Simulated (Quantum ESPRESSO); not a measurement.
# Grüneisen parameters and expansion of CaS (Fm-3m), part 4 of 8

Aim: how the vibrations of CaS shift with volume, and the expansion that follows.

Experimental results on record:
- heat capacity C_P per formula unit 47.4 J/mol/K near room temperature (given in “High-Throughput Prediction of Finite-Temperature Properties using the Quasi-Harmonic Approximation”, 2016, arXiv:1603.06924)

Quantum ESPRESSO 7.5; DFT LDA, scalar-relativistic, plane waves, GBRV ultrasoft pseudopotentials.

So far. Step 3 (Finding the static equilibrium): After the last step pw.x solved the final cell once more on a basis chosen for it, which moves the energy without moving the atoms. Step 4 (Self-consistent run): On a basis chosen for the relaxed cell the pressure is 0.005 GPa, small enough for phonons.

The database entry behind the starting cell differs from later determinations by our own check (0.1 to 0.3 % short, probably kX units), so it need not match the best structure at ambient conditions.

### Step 5. Zone-centre response

In a polar crystal the Born charges and ε∞ give the long-range dipole term that a finite supercell misses. They are those of this k-mesh and were not tested on a denser one; where the gap is small they converge slowly, and the LO modes with them.

The input, ph.in:

```
phonons
&inputph
   prefix = 'x'
   outdir = './tmp'
   fildyn = 'x.dyn'
   tr2_ph = 1.0d-18
   epsil = .true.
/
0.000000000 0.000000000 0.000000000
```

The input, scf.in:

```
&control
   calculation = 'scf'
   prefix = 'x'
   outdir = './tmp'
   pseudo_dir = './pseudo'
   tprnfor = .true.
   tstress = .true.
/
&system
   ibrav = 0
   nat = 2
   ntyp = 2
   ecutwfc = 40.0
   ecutrho = 240.0
   occupations = 'fixed'
   nbnd = 10
/
&electrons
   conv_thr = 1.0d-12
   mixing_beta = 0.7
   electron_maxstep = 100
/
ATOMIC_SPECIES
 Ca     40.0780  Ca.upf
 S      32.0600  S.upf
CELL_PARAMETERS angstrom
     0.000000000    2.781581266    2.781581266
     2.781581266    0.000000000    2.781581266
     2.781581266    2.781581266    0.000000000
ATOMIC_POSITIONS crystal
 Ca     0.000000000   0.000000000   0.000000000
 S      0.500000000   0.500000000   0.500000000
K_POINTS automatic
 8 8 8 0 0 0
```

Run with:

```console
$ OMP_NUM_THREADS=1 mpirun -n 4 ph.x -nk 4 -in ph.in > ph.out
```

Log:

```text
[banner, memory and clock lines left out]
Program PHONON v.7.5

     ./tmp/x.save/

     IMPORTANT: XC functional enforced from input :
     Exchange-correlation= PZ
                           (   1   1   0   0   0   0   0)
     Any further DFT definition will be discarded
     Please, verify this is what you really want

     G-vector sticks info

     Check: negative core charge=   -0.000001
     Reading collected, re-writing distributed wavefunctions in ./tmp/

     Number and degeneracy of irreps per q-point
       N         xq(1)         xq(2)         xq(3)   N irreps
       1   0.000000000   0.000000000   0.000000000       2
        3   3

     Calculation of q =    0.0000000   0.0000000   0.0000000

     phonons

     bravais-lattice index     =            0
     lattice parameter (alat)  =       7.4337  a.u.
     unit-cell volume          =     290.4704 (a.u.)^3
     number of atoms/cell      =            2
     number of atomic types    =            2
     kinetic-energy cut-off    =      40.0000  Ry
     charge density cut-off    =     240.0000  Ry
     convergence threshold     =      1.0E-18
     beta                      =       0.7000
     number of iterations used =            4
     Exchange-correlation= PZ
                           (   1   1   0   0   0   0   0)

     celldm(1)=    7.43371  celldm(2)=    0.00000  celldm(3)=    0.00000
     celldm(4)=    0.00000  celldm(5)=    0.00000  celldm(6)=    0.00000

     crystal axes: (cart. coord. in units of alat)
               a(1) = (  0.0000  0.7071  0.7071 )
               a(2) = (  0.7071  0.0000  0.7071 )
               a(3) = (  0.7071  0.7071  0.0000 )

     reciprocal axes: (cart. coord. in units 2 pi/alat)
               b(1) = ( -0.7071  0.7071  0.7071 )
               b(2) = (  0.7071 -0.7071  0.7071 )
               b(3) = (  0.7071  0.7071 -0.7071 )

     Atoms inside the unit cell:

     Cartesian axes

     site n.  atom      mass           positions (alat units)
        1  Ca     40.0780   tau(    1) = (    0.00000    0.00000    0.00000  )
        2  S      32.0600   tau(    2) = (    0.70711    0.70711    0.70711  )

     Computing dynamical matrix for
                    q = (   0.0000000   0.0000000   0.0000000 )

     49 Sym.Ops. (with q -> -q+G )

     G cutoff =  335.9408  (  18149 G-vectors)     FFT grid: ( 40, 40, 40)
     G cutoff =  223.9605  (   9841 G-vectors)  smooth grid: ( 30, 30, 30)
     number of k points=    29
                       cart. coord. in units 2pi/alat
        k(    1) = (   0.0000000   0.0000000   0.0000000), wk =   0.0039062
        k(    2) = (   0.0883883   0.0883883  -0.0883883), wk =   0.0312500
        k(    3) = (   0.1767767   0.1767767  -0.1767767), wk =   0.0312500
        k(    4) = (   0.2651650   0.2651650  -0.2651650), wk =   0.0312500
        k(    5) = (  -0.3535534  -0.3535534   0.3535534), wk =   0.0156250
        k(    6) = (   0.1767767   0.0000000   0.0000000), wk =   0.0234375
        k(    7) = (   0.2651650   0.0883883  -0.0883883), wk =   0.0937500
        k(    8) = (   0.3535534   0.1767767  -0.1767767), wk =   0.0937500
        k(    9) = (  -0.2651650  -0.4419417   0.4419417), wk =   0.0937500
        k(   10) = (  -0.1767767  -0.3535534   0.3535534), wk =   0.0937500
        k(   11) = (  -0.0883883  -0.2651650   0.2651650), wk =   0.0937500
        k(   12) = (   0.0000000  -0.1767767   0.1767767), wk =   0.0468750
        k(   13) = (   0.3535534   0.0000000   0.0000000), wk =   0.0234375
        k(   14) = (   0.4419417   0.0883883  -0.0883883), wk =   0.0937500
        k(   15) = (  -0.1767767  -0.5303301   0.5303301), wk =   0.0937500
        k(   16) = (  -0.0883883  -0.4419417   0.4419417), wk =   0.0937500
[...]
k(   22) = (   0.3535534   0.1767767   0.0000000), wk =   0.0937500
        k(   23) = (  -0.2651650  -0.4419417   0.6187184), wk =   0.1875000
        k(   24) = (  -0.1767767  -0.3535534   0.5303301), wk =   0.0937500
        k(   25) = (  -0.1767767  -0.5303301   0.7071068), wk =   0.0937500
        k(   26) = (  -0.0883883  -0.4419417   0.6187184), wk =   0.1875000
        k(   27) = (   0.0000000  -0.3535534   0.5303301), wk =   0.0937500
        k(   28) = (  -0.7071068   0.1767767  -0.0000000), wk =   0.0468750
        k(   29) = (  -0.7071068   0.3535534   0.0000000), wk =   0.0234375

     PseudoPot. # 1 for Ca read from file:
     ./pseudo/Ca.upf
     Pseudo is Ultrasoft + core correction, Zval = 10.0
     Using radial grid of  845 points,  6 beta functions with:
                l(1) =   0
                l(2) =   0
                l(3) =   1
                l(4) =   1
                l(5) =   2
                l(6) =   2
     Q(r) pseudized with  8 coefficients,  rinner =    1.500   1.500   1.500
                                                       1.500   1.500

     PseudoPot. # 2 for S  read from file:
     ./pseudo/S.upf
     Pseudo is Ultrasoft + core correction, Zval =  6.0
     Using radial grid of  907 points,  6 beta functions with:
                l(1) =   0
                l(2) =   0
                l(3) =   1
                l(4) =   1
                l(5) =   2
                l(6) =   2
     Q(r) pseudized with  8 coefficients,  rinner =    1.300   1.300   1.300
                                                       1.300   1.300

     Mode symmetry, O_h (m-3m)  point group:

     Electric field:
     Dielectric constant
     Born effective charges as d Force / d E

     Atomic displacements:
     There are    2 irreducible representations

     Representation     1      3 modes -  To be done

     Representation     2      3 modes -  To be done

     Alpha used in Ewald sum =   2.4000

     Electric Fields Calculation

      thresh= 1.000E-02 alpha_mix =  0.700 |ddv_scf|^2 =  2.383E-07

      thresh= 4.881E-05 alpha_mix =  0.700 |ddv_scf|^2 =  2.733E-08

      thresh= 1.653E-05 alpha_mix =  0.700 |ddv_scf|^2 =  2.021E-10

      thresh= 1.422E-06 alpha_mix =  0.700 |ddv_scf|^2 =  1.593E-11

      thresh= 3.991E-07 alpha_mix =  0.700 |ddv_scf|^2 =  1.950E-13

      thresh= 4.416E-08 alpha_mix =  0.700 |ddv_scf|^2 =  7.344E-16

      thresh= 2.710E-09 alpha_mix =  0.700 |ddv_scf|^2 =  2.384E-17

      thresh= 4.883E-10 alpha_mix =  0.700 |ddv_scf|^2 =  8.361E-20

     End of electric fields calculation

          Dielectric constant in cartesian axis

          (       5.422021839      -0.000000000      -0.000000000 )
          (      -0.000000000       5.422021839      -0.000000000 )
          (      -0.000000000      -0.000000000       5.422021839 )

          Effective charges (d Force / dE) in cartesian axis without acoustic sum rule applied (asr)

           atom    1  Ca    Mean Z*:        2.35516
      Ex  (        2.35516        0.00000       -0.00000 )
      Ey  (        0.00000        2.35516        0.00000 )
      Ez  (        0.00000        0.00000        2.35516 )
           atom    2  S     Mean Z*:       -2.35889
      Ex  (       -2.35889        0.00000        0.00000 )
      Ey  (        0.00000       -2.35889        0.00000 )
      Ez  (        0.00000        0.00000       -2.35889 )

          Effective charges Sum: Mean:       -0.00372
             -0.00372        0.00000        0.00000
              0.00000       -0.00372        0.00000
              0.00000        0.00000       -0.00372

          Effective charges (d Force / dE) in cartesian axis with asr applied:
           atom    1  Ca    Mean Z*:        2.35703
      E*x (        2.35703        0.00000       -0.00000 )
      E*y (        0.00000        2.35703        0.00000 )
      E*z (       -0.00000       -0.00000        2.35703 )
           atom    2  S     Mean Z*:       -2.35703
      E*x (       -2.35703       -0.00000        0.00000 )
      E*y (       -0.00000       -2.35703       -0.00000 )
      E*z (        0.00000        0.00000       -2.35703 )

     Representation #   1 modes #   1   2   3

     Self-consistent Calculation

      thresh= 1.000E-02 alpha_mix =  0.700 |ddv_scf|^2 =  1.880E-07

      thresh= 4.336E-05 alpha_mix =  0.700 |ddv_scf|^2 =  2.715E-08

      thresh= 1.648E-05 alpha_mix =  0.700 |ddv_scf|^2 =  2.985E-10

      thresh= 1.728E-06 alpha_mix =  0.700 |ddv_scf|^2 =  1.527E-11

      thresh= 3.908E-07 alpha_mix =  0.700 |ddv_scf|^2 =  1.683E-13

      thresh= 4.102E-08 alpha_mix =  0.700 |ddv_scf|^2 =  5.164E-16

      thresh= 2.273E-09 alpha_mix =  0.700 |ddv_scf|^2 =  2.213E-17

      thresh= 4.704E-10 alpha_mix =  0.700 |ddv_scf|^2 =  8.885E-20

     End of self-consistent calculation

     Convergence has been achieved

     Representation #   2 modes #   4   5   6

     Self-consistent Calculation

      thresh= 1.000E-02 alpha_mix =  0.700 |ddv_scf|^2 =  1.269E-06

      thresh= 1.127E-04 alpha_mix =  0.700 |ddv_scf|^2 =  1.947E-07

      thresh= 4.413E-05 alpha_mix =  0.700 |ddv_scf|^2 =  1.034E-09

      thresh= 3.216E-06 alpha_mix =  0.700 |ddv_scf|^2 =  4.607E-11

      thresh= 6.787E-07 alpha_mix =  0.700 |ddv_scf|^2 =  2.401E-13

      thresh= 4.900E-08 alpha_mix =  0.700 |ddv_scf|^2 =  5.283E-16

      thresh= 2.298E-09 alpha_mix =  0.700 |ddv_scf|^2 =  1.872E-17

      thresh= 4.327E-10 alpha_mix =  0.700 |ddv_scf|^2 =  9.173E-21

     End of self-consistent calculation

     Convergence has been achieved

     Number of q in the star =    1
     List of q in the star:
          1   0.000000000   0.000000000   0.000000000

          Dielectric constant in cartesian axis

          (       5.422021839      -0.000000000      -0.000000000 )
          (      -0.000000000       5.422021839      -0.000000000 )
          (      -0.000000000      -0.000000000       5.422021839 )

          Effective charges (d Force / dE) in cartesian axis without acoustic sum rule applied (asr)

           atom    1  Ca    Mean Z*:        2.35516
      Ex  (        2.35516        0.00000       -0.00000 )
      Ey  (        0.00000        2.35516        0.00000 )
      Ez  (        0.00000        0.00000        2.35516 )
           atom    2  S     Mean Z*:       -2.35889
      Ex  (       -2.35889        0.00000        0.00000 )
      Ey  (        0.00000       -2.35889        0.00000 )
      Ez  (        0.00000        0.00000       -2.35889 )

          Effective charges Sum: Mean:       -0.00372
             -0.00372        0.00000        0.00000
              0.00000       -0.00372        0.00000
              0.00000        0.00000       -0.00372

          Effective charges (d Force / dE) in cartesian axis with asr applied:
           atom    1  Ca    Mean Z*:        2.35703
      E*x (        2.35703        0.00000       -0.00000 )
      E*y (        0.00000        2.35703        0.00000 )
      E*z (       -0.00000       -0.00000        2.35703 )
           atom    2  S     Mean Z*:       -2.35703
      E*x (       -2.35703       -0.00000        0.00000 )
      E*y (       -0.00000       -2.35703       -0.00000 )
      E*z (        0.00000        0.00000       -2.35703 )

     Diagonalizing the dynamical matrix

     q = (    0.000000000   0.000000000   0.000000000 )

 **************************************************************************
     freq (    1) =      -0.292973 [THz] =      -9.772520 [cm-1]
     freq (    2) =      -0.292973 [THz] =      -9.772520 [cm-1]
     freq (    3) =      -0.292973 [THz] =      -9.772520 [cm-1]
     freq (    4) =       7.276770 [THz] =     242.726928 [cm-1]
     freq (    5) =       7.276770 [THz] =     242.726928 [cm-1]
     freq (    6) =       7.276770 [THz] =     242.726928 [cm-1]
 **************************************************************************

     Mode symmetry, O_h (m-3m)  point group:

     freq (   1-   3) =         -9.8  [cm-1]   --> T_1u G_15  G_4- I
     freq (   4-   6) =        242.7  [cm-1]   --> T_1u G_15  G_4- I
```

Elapsed: 61 s, on 4 MPI ranks of Arm Neoverse V1, shared host; 4 min of CPU time.

This step gave:

```yaml
gamma_frequencies: -9.77, -9.77, -9.77, 242.7, 242.7, 242.7 cm⁻¹ (negative: imaginary)
gamma_symmetry: T_1u G_15 G_4- I, T_1u G_15 G_4- I, T_1u G_15 G_4- I, T_1u G_15 G_4- I, T_1u G_15 G_4- I, T_1u G_15 G_4- I
```

ε∞:

```
5.42 0.00 0.00
0.00 5.42 0.00
0.00 0.00 5.42
```

Born charge (rows field, columns displacement), before the sum rule (e), principal values of the symmetric part by kind of site:

| atom | atoms with these values | low | middle | high | mean |
| --- | --- | --- | --- | --- | --- |
| Ca1 | 1 | 2.36 | 2.36 | 2.36 | 2.36 |
| S2 | 1 | -2.36 | -2.36 | -2.36 | -2.36 |

In full for S2:

```
-2.36  0.00  0.00
 0.00 -2.36  0.00
 0.00  0.00 -2.36
```

The Born charges sum to zero within 0.0037 e; the rest is removed before use. Acoustic frequencies in this log differ from zero by the error of the sum rule, which ph.x does not impose.

[end of part 4 of 8]

[Logs are printed without paths, hosts, clocks, repeated set-up lines and the standing remarks that a program may print on its own settings, such as how far it seeks lower states.]

[Hosts, paths, dates, database ids (printed as entryN), source tags and the programs' standing remarks are cut or masked in the printed files.]

[A step with changed settings may run another functional than the one named; its input shows which.]

[Of the runs on displaced cells, only some may be shown.]
